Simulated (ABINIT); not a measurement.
MgO (Fm-3m), treated twice.

The structure is cubic, space group Fm-3m (No. 225). Conventional cell: a = 4.194 Å, b = 4.194 Å, c = 4.194 Å, α = 90.00°, β = 90.00°, γ = 90.00°. Mg has 6 O at 2.10 Å nearest. Nearest to O lie 6 Mg at 2.10 Å. Farther neighbours and most contacts between anions are not listed.

```
Mg O
1.0
     0.00000    2.09700    2.09700
     2.09700    0.00000    2.09700
     2.09700    2.09700    0.00000
Mg O
1 1
Cartesian
  0.0000 0.0000 0.0000
  2.0970 2.0970 2.0970
```

The cell and positions are those that the Materials Project relaxed with its own functionals (PBE, PBE+U or r2SCAN), kept fixed.

The first (ABINIT, G0W0 on LDA, norm-conserving files, 6×6×6 mesh, 66 bands, screening to 149.7 eV, Godby-Needs plasmon pole) moved the gap on the mesh from 4.82 eV to 7.40 eV.

What gap does the second give (ABINIT, G0W0 on LDA, norm-conserving files, 6×6×6 mesh, 100 bands, screening to 203.5 eV, Godby-Needs plasmon pole)?

7.51 eV, that is +0.11 eV from the first. More bands and a higher cutoff deepen the correlation part, unequally for the two edges.

In the G0W0 run levels were corrected at 3 k points alone, so a gap called «on the mesh» is the least over those, and an edge elsewhere would be missed.

Measured cost of this study's runs, whether or not they are used above (ABINIT, LDA, MgO, 2 atoms, cutoff 38 Ha), all on 4 MPI ranks of Arm Neoverse V2, shared host:

| run | k-mesh | bands | screening cutoff | frequencies | wall time |
| --- | --- | --- | --- | --- | --- |
| SCF | 8×8×8 | – | – | – | 3.9 s |
| states at fixed density | 6×6×6 | 484 | – | – | 11 s |
| screening | 6×6×6 | 66 | 5.5 Ha | plasmon pole | 31 s |
| G0W0 self-energy | 6×6×6 | 66 | 5.5 Ha | plasmon pole | 3.8 s |
| screening | 6×6×6 | 100 | 7.5 Ha | plasmon pole | 53 s |
| G0W0 self-energy | 6×6×6 | 100 | 7.5 Ha | plasmon pole | 7.5 s |

Each time is that of one step. Some steps read the files of earlier runs, which need not all be listed here.

[Paths, hosts, dates, memory and timing lines, banners, echoed tables and standing remarks are left out of the program output.]

[Logs are printed without paths, hosts, clocks, repeated set-up lines and the standing remarks that a program may print on its own settings, such as how far it seeks lower states.]

[Runs of the session that timed out or met a known fault of the program may be left out.]

[Hosts, paths, dates, database ids (printed as entryN), source tags and the programs' standing remarks are cut or masked in the printed files.]

[G0W0 gaps are taken among the corrected bands and points alone; a level outside them can change the order at an edge.]

[Where the unnamed code stands beside ABINIT at settings called matched, ABINIT's density can come from a denser mesh and the files from another edition; pairs whose starting gaps differed by over 0.03 eV were left out, so agreement reads better than it is.]
